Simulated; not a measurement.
**MgSc2S4 (Fd-3m): V_Mg-Te_S, q = −3**

Aim: the structure, spin and electronic states of V_Mg-Te_S in MgSc2S4 (Fd-3m) with charge −3. The model is a cell of 56 host atoms with 1 site emptied and Te put on another atom's site.

Method: plane-wave PAW DFT, PBEsol and LDA; relaxation and single points of a defect supercell at fixed charge in a uniform background.

## (1) The structure

The cell holds 55 atoms: 7 Mg, 16 Sc, 31 S and 1 Te. Cell: a = 10.581 Å, b = 10.581 Å, c = 10.581 Å, α = 90.0°, β = 90.0°, γ = 90.0°. It derives from MgSc2S4 (space group Fd-3m). Nearest the centre at fractional (0.317, 0.683, 0.683): Te25 at 1.22 Å, S53 at 3.07 Å, S41 at 3.07 Å, S37 at 3.07 Å, Sc17 at 3.38 Å, Sc11 at 3.38 Å, Sc12 at 3.38 Å, S29 at 3.91 Å. The cell carries charge −3.

The host's dielectric constants go in as inputs: 6.61 for the electrons alone, 15.67 with the ions, from a response run on this crystal (DFPT, PBEsol) at that run's own cell.

The cell's shortest repeat is 10.6 Å.

The run is spin-polarised, with the moment locked to 1 μB.

## (2) Relaxing the atoms, PBEsol

Each atom starts 0.05 Å or so off its site in a random direction: a symmetric start keeps its symmetry, and would miss off-centre moves and Jahn–Teller distortions. Forces are taken at one point at (¼, ¼, ¼). The cell holds 3 electrons more than the neutral one, with a uniform background that keeps it neutral on the whole. The electron count is odd, so at least one spin is unpaired; this run locks the moment at 1 μB.

Input file qm3_M1.relax/input.yaml:

```yaml
crystal:
  lattice:
    - [10.58071308, 0.0, 0.0]
    - [0.0, 10.58071308, 0.0]
    - [0.0, 0.0, 10.58071308]
  atoms:
    - { symbol: Mg, position: [0.0, 0.0, 0.0] }
    - { symbol: Mg, position: [0.0, 0.5, 0.5] }
    - { symbol: Mg, position: [0.5, 0.0, 0.5] }
    - { symbol: Mg, position: [0.5, 0.5, 0.0] }
    - { symbol: Mg, position: [0.25, 0.25, 0.25] }
    - { symbol: Mg, position: [0.75, 0.25, 0.75] }
    - { symbol: Mg, position: [0.75, 0.75, 0.25] }
    - { symbol: Sc, position: [0.125, 0.125, 0.625] }
    - { symbol: Sc, position: [0.125, 0.625, 0.125] }
    - { symbol: Sc, position: [0.625, 0.125, 0.125] }
    - { symbol: Sc, position: [0.625, 0.625, 0.625] }
    - { symbol: Sc, position: [0.375, 0.375, 0.625] }
    - { symbol: Sc, position: [0.375, 0.875, 0.125] }
    - { symbol: Sc, position: [0.875, 0.375, 0.125] }
    - { symbol: Sc, position: [0.875, 0.875, 0.625] }
    - { symbol: Sc, position: [0.375, 0.125, 0.875] }
    - { symbol: Sc, position: [0.375, 0.625, 0.375] }
    - { symbol: Sc, position: [0.875, 0.125, 0.375] }
    - { symbol: Sc, position: [0.875, 0.625, 0.875] }
    - { symbol: Sc, position: [0.125, 0.375, 0.875] }
    - { symbol: Sc, position: [0.125, 0.875, 0.375] }
    - { symbol: Sc, position: [0.625, 0.375, 0.375] }
    - { symbol: Sc, position: [0.625, 0.875, 0.875] }
    - { symbol: S, position: [0.38308278, 0.11691722, 0.11691722] }
    - { symbol: Te, position: [0.38308278, 0.61691722, 0.61691722] }
    - { symbol: S, position: [0.88308278, 0.11691722, 0.61691722] }
    - { symbol: S, position: [0.88308278, 0.61691722, 0.11691722] }
    - { symbol: S, position: [0.36691722, 0.36691722, 0.86691722] }
    - { symbol: S, position: [0.36691722, 0.86691722, 0.36691722] }
    - { symbol: S, position: [0.86691722, 0.36691722, 0.36691722] }
    - { symbol: S, position: [0.86691722, 0.86691722, 0.86691722] }
    - { symbol: S, position: [0.36691722, 0.13308278, 0.63308278] }
    - { symbol: S, position: [0.36691722, 0.63308278, 0.13308278] }
    - { symbol: S, position: [0.86691722, 0.13308278, 0.13308278] }
    - { symbol: S, position: [0.86691722, 0.63308278, 0.63308278] }
    - { symbol: S, position: [0.11691722, 0.11691722, 0.38308278] }
    - { symbol: S, position: [0.11691722, 0.61691722, 0.88308278] }
    - { symbol: S, position: [0.61691722, 0.11691722, 0.88308278] }
    - { symbol: S, position: [0.61691722, 0.61691722, 0.38308278] }
    - { symbol: S, position: [0.38308278, 0.38308278, 0.38308278] }
    - { symbol: S, position: [0.38308278, 0.88308278, 0.88308278] }
    - { symbol: S, position: [0.88308278, 0.38308278, 0.88308278] }
    - { symbol: S, position: [0.88308278, 0.88308278, 0.38308278] }
    - { symbol: S, position: [0.13308278, 0.36691722, 0.63308278] }
    - { symbol: S, position: [0.13308278, 0.86691722, 0.13308278] }
    - { symbol: S, position: [0.63308278, 0.36691722, 0.13308278] }
    - { symbol: S, position: [0.63308278, 0.86691722, 0.63308278] }
    - { symbol: S, position: [0.13308278, 0.13308278, 0.86691722] }
    - { symbol: S, position: [0.13308278, 0.63308278, 0.36691722] }
    - { symbol: S, position: [0.63308278, 0.13308278, 0.36691722] }
    - { symbol: S, position: [0.63308278, 0.63308278, 0.86691722] }
    - { symbol: S, position: [0.11691722, 0.38308278, 0.11691722] }
    - { symbol: S, position: [0.11691722, 0.88308278, 0.61691722] }
    - { symbol: S, position: [0.61691722, 0.38308278, 0.61691722] }
    - { symbol: S, position: [0.61691722, 0.88308278, 0.11691722] }
  host:
    repeats: [1, 1, 1]
    atoms:
      - { symbol: Mg, position: [0.0, 0.0, 0.0] }
      - { symbol: Mg, position: [0.0, 0.5, 0.5] }
      # ... 54 more atoms of the perfect host
total_charge: -3
basis:
  ecutwfc: 420
  xc_grid: 2
hamiltonian:
  xc: pbesol
kpoints:
  mp_grid: { grid: [1, 1, 1], shift: [0.25, 0.25, 0.25] }
magnetization:
  spin_polarized: true
  initial_magnetization: 1
  spin_locking: { lock_magnetization: hard }
scf:
  occupations: { method: fixed }
  max_iter: 80
output:
  forces: true
  charged_corrections:
    epsilon: 6.61
    static_epsilon: 15.67
    defect_position: [0.316541, 0.683459, 0.683459]
relax:
  f_tol: 0.02
  max_steps: 80
  random_displacement: { amplitude: 0.05, seed: 4461 }
checkpoint:
  write: "../qm3_M1.relax.run"
  compress: false
  write_wavefunctions: true
  write_every: 100000
```

Launch:

```console
$ dft run input.yaml --threads 4 --pin off --max-ram 14131MiB --backend cpu --events-out ev --progress --plain --runs-dir out
```

Numbers of over 12 decimals in the logs are rounded to 6 here.

What it wrote:

```text
[... repeated set-up lines and file paths are left out, and long positions are rounded to six places ...]
Engine: dft, x86_64-unknown-linux-gnu
Pseudopotentials: kind: paw
Pseudopotential: Mg, paw, valence charge 10, recommended cutoff 420 eV (normal), Mg.paw
Pseudopotential: Sc, paw, valence charge 11, recommended cutoff 420 eV (normal), Sc.paw
Pseudopotential: S, paw, valence charge 6, recommended cutoff 420 eV (normal), S.paw
Pseudopotential: Te, paw, valence charge 16, recommended cutoff 420 eV (normal), Te.paw
Functional definition: PBEsol
  exchange = pbesol_x
  correlation = pbesol_c
Crystal: 55 atoms, lattice volume = 1184.527 Å³
Basis set: ecut = 420 eV, 23031 PW (Γ), exchange–correlation on 144×144×144 points (8 copies of the dense FFT grid, shifted against one another)
Bands: 281, of which v1, the nominal top of the filled ones, is band 226 counted from 1 (225 counted from 0)
Symmetry: 1 space group operations
k-points: 1
Non-local potential: Mg, projectors of the file, l = 0: 3, l = 1: 2, l = 2: 1
Non-local potential: Sc, projectors of the file, l = 0: 3, l = 1: 2, l = 2: 3, l = 3: 1
Non-local potential: S, projectors of the file, l = 0: 2, l = 1: 2, l = 2: 2
Non-local potential: Te, projectors of the file, l = 0: 2, l = 1: 2, l = 2: 2, l = 3: 2
PAW form: soft (Blöchl's): semilocal exchange-correlation on the pseudo side does not see the compensation charge
PAW frozen core: Mg, regenerated for the run's functional, and the local potential with it (the file was generated under x = pbe(κ = 0.804, μ = 0.219515), c = pbe(β = 0.066725))
PAW frozen core: Sc, regenerated for the run's functional, and the local potential with it (the file was generated under x = pbe(κ = 0.804, μ = 0.219515), c = pbe(β = 0.066725))
PAW frozen core: S, regenerated for the run's functional, and the local potential with it (the file was generated under x = pbe(κ = 0.804, μ = 0.219515), c = pbe(β = 0.066725))
PAW frozen core: Te, regenerated for the run's functional, and the local potential with it (the file was generated under x = pbe(κ = 0.804, μ = 0.219515), c = pbe(β = 0.066725))
PAW one-centre angular grid: Mg, 110 points (default); XC on 64 Gauss nodes
PAW one-centre angular grid: Sc, 590 points (default); XC on 64 Gauss nodes
PAW one-centre angular grid: S, 110 points (default); XC on 64 Gauss nodes
PAW one-centre angular grid: Te, 590 points (default); XC on 64 Gauss nodes
Initial density: superposition of atomic densities (chi_scale 0.1, normalization cell, long waves kept (reshape's long-wave potential 0.12 eV rms))
Starting moments: Σ|m| = 1 μB on 55 of 55 sites
Initial wavefunctions: pseudopotential atomic-orbital guess
Functional: x = pbesol(κ = 0.804, μ = 0.123457), c = pbesol(β = 0.046)
SCF iter   1: F=—  HF=-81580.861881 eV  |F-HF|=—  |Δ(HF+E_count)|=         —  Δρ=1.71e-2 (↑1.71e-2 ↓1.67e-2)  dr2=3.52e1  dr2_m=2.86e-2  M=1.000 μB ∫|m|=1.010 μB  β_m=0.30  ethr=3.10e-3  ⟨swp⟩=4.0  Hψ=1678  notcnv=0  defer=106
preconditioner: auto → Resta (q_TF=auto, 2.323 Å⁻¹)  ε∞=6.7  [insulator: Δε(μ)=0.043 eV  Ē_g=7.251 eV  n_scr=250 (ndim 8)  ℏωp=17.3 eV  f_vac=0.001  ε∞_Penn≈6.7]
spin=Collinear: Resta preconditioning applied to the charge; magnetization (m = ρ↑ − ρ↓) channel mixes plain (no charge-response kernel on spin).
SCF iter   2: F=—  HF=-81576.683646 eV  |F-HF|=—  |Δ(HF+E_count)|=    4.18e0  Δρ=1.16e-2 (↑1.15e-2 ↓1.16e-2)  dr2=1.46e1  dr2_m=8.63e-3  M=1.000 μB ∫|m|=1.009 μB  β_m=0.55  ethr=3.10e-3  ⟨swp⟩=2.0  Hψ=618  notcnv=0  defer=100
SCF iter   3: F=—  HF=-81574.030302 eV  |F-HF|=—  |Δ(HF+E_count)|=    2.65e0  Δρ=4.29e-3 (↑4.29e-3 ↓3.93e-3)  dr2=1.33e0  dr2_m=6.09e-3  M=1.000 μB ∫|m|=1.051 μB  β_m=0.57  ethr=3.10e-3  ⟨swp⟩=2.5  Hψ=668  notcnv=0  defer=102
SCF iter   4: F=—  HF=-81573.910036 eV  |F-HF|=—  |Δ(HF+E_count)|=   1.20e-1  Δρ=2.00e-3 (↑2.00e-3 ↓1.61e-3)  dr2=1.82e-1  dr2_m=4.24e-3  M=1.000 μB ∫|m|=1.074 μB  β_m=0.70  ethr=2.96e-4  ⟨swp⟩=3.0  Hψ=669  notcnv=0  defer=106
SCF iter   5: F=—  HF=-81573.939295 eV  |F-HF|=—  |Δ(HF+E_count)|=   2.93e-2  Δρ=7.84e-4 (↑7.84e-4 ↓6.47e-4)  dr2=3.99e-2  dr2_m=4.13e-4  M=1.000 μB ∫|m|=1.087 μB  β_m=0.73  ethr=4.04e-5  ⟨swp⟩=3.0  Hψ=735  notcnv=0  defer=107
SCF iter   6: F=—  HF=-81573.951129 eV  |F-HF|=—  |Δ(HF+E_count)|=   1.18e-2  Δρ=3.28e-4 (↑3.28e-4 ↓2.67e-4)  dr2=6.83e-3  dr2_m=6.14e-5  M=1.000 μB ∫|m|=1.093 μB  β_m=0.81  ethr=8.85e-6  ⟨swp⟩=3.0  Hψ=977  notcnv=0  defer=107
SCF iter   7: F=—  HF=-81573.955779 eV  |F-HF|=—  |Δ(HF+E_count)|=   4.65e-3  Δρ=1.92e-4 (↑1.92e-4 ↓1.38e-4)  dr2=2.52e-3  dr2_m=2.64e-5  M=1.000 μB ∫|m|=1.092 μB  β_m=0.79  ethr=1.51e-6  ⟨swp⟩=2.5  Hψ=955  notcnv=0  defer=107
SCF iter   8: F=—  HF=-81573.956506 eV  |F-HF|=—  |Δ(HF+E_count)|=   7.27e-4  Δρ=5.72e-5 (↑5.72e-5 ↓4.47e-5)  dr2=2.11e-4  dr2_m=1.84e-6  M=1.000 μB ∫|m|=1.091 μB  β_m=0.82  ethr=5.59e-7  ⟨swp⟩=2.0  Hψ=902  notcnv=0  defer=107
SCF iter   9: F=—  HF=-81573.956645 eV  |F-HF|=—  |Δ(HF+E_count)|=   1.38e-4  Δρ=2.40e-5 (↑2.40e-5 ↓1.80e-5)  dr2=3.19e-5  dr2_m=4.98e-7  M=1.000 μB ∫|m|=1.091 μB  β_m=0.84  ethr=4.67e-8  ⟨swp⟩=2.5  Hψ=898  notcnv=0  defer=107
SCF iter  10: F=—  HF=-81573.956659 eV  |F-HF|=—  |Δ(HF+E_count)|=   1.47e-5  Δρ=1.13e-5 (↑1.13e-5 ↓8.84e-6)  dr2=7.65e-6  dr2_m=9.20e-8  M=1.000 μB ∫|m|=1.091 μB  β_m=0.82  ethr=2.22e-9  ⟨swp⟩=4.5  Hψ=1790  notcnv=0
SCF iter  11: F=-81573.956662 eV  HF=-81573.956662 eV  |F-HF|=8.85e-8  |Δ(HF+E_count)|=   2.37e-6  Δρ=3.76e-6 (↑3.76e-6 ↓2.13e-6)  dr2=5.70e-7  dr2_m=2.43e-8  M=1.000 μB ∫|m|=1.091 μB  ethr=1.70e-9  ⟨swp⟩=3.5  Hψ=1373  notcnv=0
SCF 1 converged in 11 iterations: F = -81573.956662 eV  dr2 = 5.70e-7
  greatest PAW one-centre occupation: 1.000 electrons in one spin orbital (limit 2), on the Mg atom at site 4 (counted from 0), in its partial waves of l = 0
relax step   1: F+E_penalty+E_count = -81573.95666175 eV  Δ(F+E_penalty+E_count) = +0.000e0 eV  max|allowed force component| = 2.619e0 eV/Å  Δτ_max = 0.0000 Å  (11 SCF iters, dr2 threshold 1.00e-5 eV, accepted)
[... the SCF cycles and remarks between the steps are left out from here to the last step ...]
relax step   2: F+E_penalty+E_count = -81575.26592973 eV  Δ(F+E_penalty+E_count) = -1.309e0 eV  max|allowed force component| = 8.140e-1 eV/Å  Δτ_max = 0.1949 Å  (6 SCF iters, dr2 threshold 1.00e-4 eV, accepted)
relax step   3: F+E_penalty+E_count = -81575.70642905 eV  Δ(F+E_penalty+E_count) = -4.405e-1 eV  max|allowed force component| = 1.309e-1 eV/Å  Δτ_max = 0.1980 Å  (6 SCF iters, dr2 threshold 4.14e-5 eV, accepted)
relax step   4: F+E_penalty+E_count = -81575.73370497 eV  Δ(F+E_penalty+E_count) = -2.728e-2 eV  max|allowed force component| = 6.526e-2 eV/Å  Δτ_max = 0.0281 Å  (7 SCF iters, dr2 threshold 1.07e-6 eV, accepted)
relax step   5: F+E_penalty+E_count = -81575.73886130 eV  Δ(F+E_penalty+E_count) = -5.156e-3 eV  max|allowed force component| = 2.768e-2 eV/Å  Δτ_max = 0.0223 Å  (7 SCF iters, accepted)
relax step   6: F+E_penalty+E_count = -81575.73914434 eV  Δ(F+E_penalty+E_count) = -2.830e-4 eV  max|allowed force component| = 2.339e-2 eV/Å  Δτ_max = 0.0144 Å  (7 SCF iters, accepted)
SCF iter   1: F=—  HF=-81575.738705 eV  |F-HF|=—  |Δ(HF+E_count)|=         —  Δρ=7.34e-5 (↑7.34e-5 ↓7.30e-5)  dr2=3.12e-4  dr2_m=5.58e-7  M=1.000 μB ∫|m|=1.094 μB  β_m=0.30  ethr=6.12e-7  ⟨swp⟩=4.0  Hψ=1042  notcnv=0  defer=106
SCF iter   2: F=—  HF=-81575.738678 eV  |F-HF|=—  |Δ(HF+E_count)|=   2.72e-5  Δρ=5.00e-5 (↑4.92e-5 ↓5.00e-5)  dr2=1.07e-4  dr2_m=2.38e-7  M=1.000 μB ∫|m|=1.094 μB  β_m=0.51  ethr=6.92e-8  ⟨swp⟩=1.0  Hψ=604  notcnv=0  defer=102
SCF iter   3: F=—  HF=-81575.738662 eV  |F-HF|=—  |Δ(HF+E_count)|=   1.57e-5  Δρ=1.49e-5 (↑1.47e-5 ↓1.49e-5)  dr2=7.48e-6  dr2_m=2.82e-8  M=1.000 μB ∫|m|=1.094 μB  β_m=0.63  ethr=2.38e-8  ⟨swp⟩=2.0  Hψ=825  notcnv=0  defer=100
SCF iter   4: F=—  HF=-81575.739588 eV  |F-HF|=—  |Δ(HF+E_count)|=   9.26e-4  Δρ=3.72e-6 (↑3.72e-6 ↓3.30e-6)  dr2=8.92e-7  dr2_m=5.58e-9  M=1.000 μB ∫|m|=1.094 μB  β_m=0.69  ethr=1.66e-9  ⟨swp⟩=2.0  Hψ=825  notcnv=0  defer=100
SCF iter   5: F=—  HF=-81575.739588 eV  |F-HF|=—  |Δ(HF+E_count)|=   4.44e-8  Δρ=1.62e-6 (↑1.62e-6 ↓1.36e-6)  dr2=2.01e-7  dr2_m=9.76e-10  M=1.000 μB ∫|m|=1.094 μB  β_m=0.71  ethr=1.98e-10  ⟨swp⟩=2.0  Hψ=815  notcnv=0  defer=100
SCF iter   6: F=-81575.739588 eV  HF=-81575.739588 eV  |F-HF|=4.37e-10  |Δ(HF+E_count)|=   1.60e-9  Δρ=5.45e-7 (↑5.45e-7 ↓5.29e-7)  dr2=2.21e-8  dr2_m=5.05e-11  M=1.000 μB ∫|m|=1.094 μB  ethr=2.22e-11  ⟨swp⟩=4.0  Hψ=1429  notcnv=0
SCF 7 converged in 6 iterations: F = -81575.739588 eV  dr2 = 2.21e-8
relax step   7: F+E_penalty+E_count = -81575.73958763 eV  Δ(F+E_penalty+E_count) = -4.433e-4 eV  max|allowed force component| = 2.299e-3 eV/Å  Δτ_max = 0.0063 Å  (6 SCF iters, accepted)
NSCF: frozen V_eff on 1 k-points
the band table was solved once a step of the walk had ended and its energy, with any forces and stress, was formed, with the checks that follow a solve (2383 applications of the Hamiltonian). They found nothing against the state; [...]
SCF converged after 6 iterations
Stability checked in part: among states of this total moment the steps that led to this state did not find it unstable. No probe was made; neither looks for a lower state of another moment (fixed_total_moment; see scf.lower_state_search)
Magnetization: 1.0000 μB (226.0000 up, 225.0000 down)
Absolute magnetization: 1.0944 μB (∫|ρ↑−ρ↓|, with the PAW one-centre terms)
Spin contamination: 0.0006 ħ² per cell (⟨S²⟩ above its minimum at these occupations)
Per-site moments (μB) at R_I (Å): [(0.00668433, 0.999352), (0.00644807, 0.999602), (0.00723086, 1.001192), [... 52 left out ...]
Free energy (F): -81575.739588 eV
Harris-Foulkes:  -81575.739588 eV  (|F-HF|=4.37e-10)
Internal energy: -81575.739588 eV  (E = F + TS)
E sigma→0 (E₀):  -81575.739588 eV
Fermi energy:    7.769512 (↑ 7.769512, ↓ 6.185279) eV
--- Per-component energies (eV) ---
  E_band       = -5724.432859
  E_kinetic    = 8280.691876
  E_local      = -33438.836923  (includes V_loc(G=0)·N_el)
  E_nonlocal   = 2556.149677
  E_hartree    = 12325.050578
  E_xc         = -5022.697562
  E_vxc        = -5215.321421  (∫ρ·V_xc dr)
  E_paw        = -39564.956294  (= ΣΔE_a)
  E_vpaw       = -2557.220291  (= ΣTr[D̂ρ^β])
  E_aug_tail   = 0.000006  (compensation charges beyond the density's cutoff)
  E_ewald      = -26715.912624
  E_core_change = 4.771680  (= ΣΔE_core)
  E_smearing   = -0.000000  (= −TS)
  E_closure    = 0.000000  (closes the sum)
  E_deformation_potential = -40.458378  (in the stress; not in F)
  Σ components = -81575.739588   (vs F -81575.739588, Δ=0.00e0)
--- Forces (eV/Å), atoms counted from 1 ---
  atom   1  Mg    -0.00039317     0.00041956     0.00127745
  atom   2  Mg     0.00027882     0.00020848    -0.00061482
  [... 8 atoms left out ...]
  atom  11  Sc    -0.00102954    -0.00040246     0.00130726
  atom  12  Sc     0.00051342    -0.00008851     0.00021983
  [... 4 atoms left out ...]
  atom  17  Sc    -0.00084250     0.00086790    -0.00049077
  [... 7 atoms left out ...]
  atom  25  Te    -0.00022918     0.00103311    -0.00009874
  [... 3 atoms left out ...]
  atom  29  S      0.00009534    -0.00067527    -0.00024217
  [... 7 atoms left out ...]
  atom  37  S      0.00019261     0.00066420    -0.00057980
  [... 3 atoms left out ...]
  atom  41  S     -0.00181954    -0.00062128    -0.00026064
  [... 2 atoms left out ...]
  atom  44  S     -0.00006109    -0.00047498     0.00007111
  [... 2 atoms left out ...]
  atom  47  S      0.00021423    -0.00103152     0.00004542
  [... 5 atoms left out ...]
  atom  53  S      0.00072953    -0.00090094     0.00175079
  [... 2 atoms left out ...]
  max |Σ_I F_I| component: 1.11e-4 eV/Å
--- Charged-cell corrections in eV (Makov–Payne, q = -3.000 e, ε = 15.670) ---
  F (periodic)     = -81575.739588  (uncorrected; the corrections below are reported, never added to it)
  E_corr1          = +1.108882  (monopole, q²α_M/2εL)
  F Makov-Payne    = -81574.630706  (F + E_corr1; no measured alignment; for a localised charge, not one spread in a band: unchecked)
  no potential alignment in this run, which stands beside a crystal: run the host's input off dft write-host-input, and read the two finished runs by dft place-levels (neither reads a slab, a wire or a sheet, whose cell leaves a vacuum)
--- Band table (eV) ---
  k-point 0 ↑: bands = ["-68.5300", "-68.5299", "-68.5271", "-68.5109", [... 273 left out ...] "10.0511", "10.0800", "10.1433", "10.1518"]
  k-point 0 ↓: bands = ["-68.5265", "-68.5264", "-68.5240", "-68.5072", [... 273 left out ...] "10.0720", "10.1029", "10.1648", "10.1781"]
--- Relaxed structure (7 steps of the walk, 7 accepted, 0 SCFs on fresh bases) ---
  F+E_penalty+E_count = -81575.73958763 eV   max|allowed force component| = 2.299e-3 eV/Å
  atoms:
    - { symbol: Mg, position: [0.002163, -0.002880, -0.002481] }
    - { symbol: Mg, position: [0.005771, 0.501622, 0.502073] }
    [... 8 atoms left out ...]
    - { symbol: Sc, position: [0.626839, 0.625589, 0.625976] }
    - { symbol: Sc, position: [0.374133, 0.373641, 0.626097] }
    [... 4 atoms left out ...]
    - { symbol: Sc, position: [0.374128, 0.625658, 0.374075] }
    [... 7 atoms left out ...]
    - { symbol: Te, position: [0.359968, 0.640133, 0.640574] }
    [... 3 atoms left out ...]
    - { symbol: S, position: [0.367160, 0.868357, 0.360913] }
    [... 7 atoms left out ...]
    - { symbol: S, position: [0.116859, 0.614194, 0.883421] }
    [... 3 atoms left out ...]
    - { symbol: S, position: [0.384770, 0.881817, 0.882233] }
    [... 2 atoms left out ...]
    - { symbol: S, position: [0.131118, 0.361851, 0.633245] }
    [... 2 atoms left out ...]
    - { symbol: S, position: [0.638437, 0.868583, 0.632960] }
    [... 5 atoms left out ...]
    - { symbol: S, position: [0.116863, 0.882980, 0.614606] }
    [... 2 atoms left out ...]
```

It took 7.2 min on 4 threads of AMD EPYC 7571, shared host; peak memory 3.6 GiB; 28 min of CPU time.

Step by step:

| step | energy less that of the first step (eV) | largest force component (eV/Å) |
| --- | --- | --- |
| 1 | 0.0000 | 2.6190 |
| 2 | -1.3093 | 0.8140 |
| 3 | -1.7498 | 0.1309 |
| 4 | -1.7770 | 0.0653 |
| 5 | -1.7822 | 0.0277 |
| 6 | -1.7825 | 0.0234 |
| 7 | -1.7829 | 0.0023 |

The atoms that moved most (Å, from the sites as typed, ahead of the random displacement, the mean shift of all atoms taken out):

| atom | dx | dy | dz | length |
| --- | --- | --- | --- | --- |
| Te25 | -0.242 | 0.249 | 0.249 | 0.427 |
| Sc13 | 0.001 | 0.002 | -0.086 | 0.086 |
| Sc16 | 0.001 | -0.086 | 0.003 | 0.086 |
| Sc19 | 0.083 | -0.005 | 0.003 | 0.083 |
| Sc15 | 0.083 | 0.003 | -0.005 | 0.083 |
| Sc8 | -0.003 | -0.073 | -0.007 | 0.074 |
| Sc9 | -0.004 | -0.007 | -0.073 | 0.074 |
| Mg2 | 0.064 | 0.020 | 0.021 | 0.070 |

The largest force component ends at 0.0023 eV/Å, within the tolerance of 0.02 eV/Å. The energy fell by 1.78 eV, counted from the randomly displaced start.

Neighbours of the ideal centre at the end:

| atom | distance (Å) |
| --- | --- |
| Te25 | 0.792 |
| S41 | 3.058 |
| S53 | 3.074 |
| S37 | 3.079 |
| Sc17 | 3.385 |
| Sc12 | 3.389 |
| Sc11 | 3.395 |
| S49 | 3.960 |
| S44 | 3.964 |
| S47 | 3.965 |
| S51 | 3.968 |
| S29 | 3.970 |
| S28 | 3.976 |

(Continued in part 2 of 2.)

[Logs are printed without paths, hosts, clocks, repeated set-up lines and the standing remarks that a program may print on its own settings, such as how far it seeks lower states.]

[Hosts, paths, dates, database ids (printed as entryN), source tags and the programs' standing remarks are cut or masked in the printed files.]

[A defect's name tells the site on which it was built; relaxed atoms can leave that site.]

[For some hosts the program warned that the k-mesh of the response run may be too coarse for force constants and the static dielectric constant; such warnings are not shown here.]
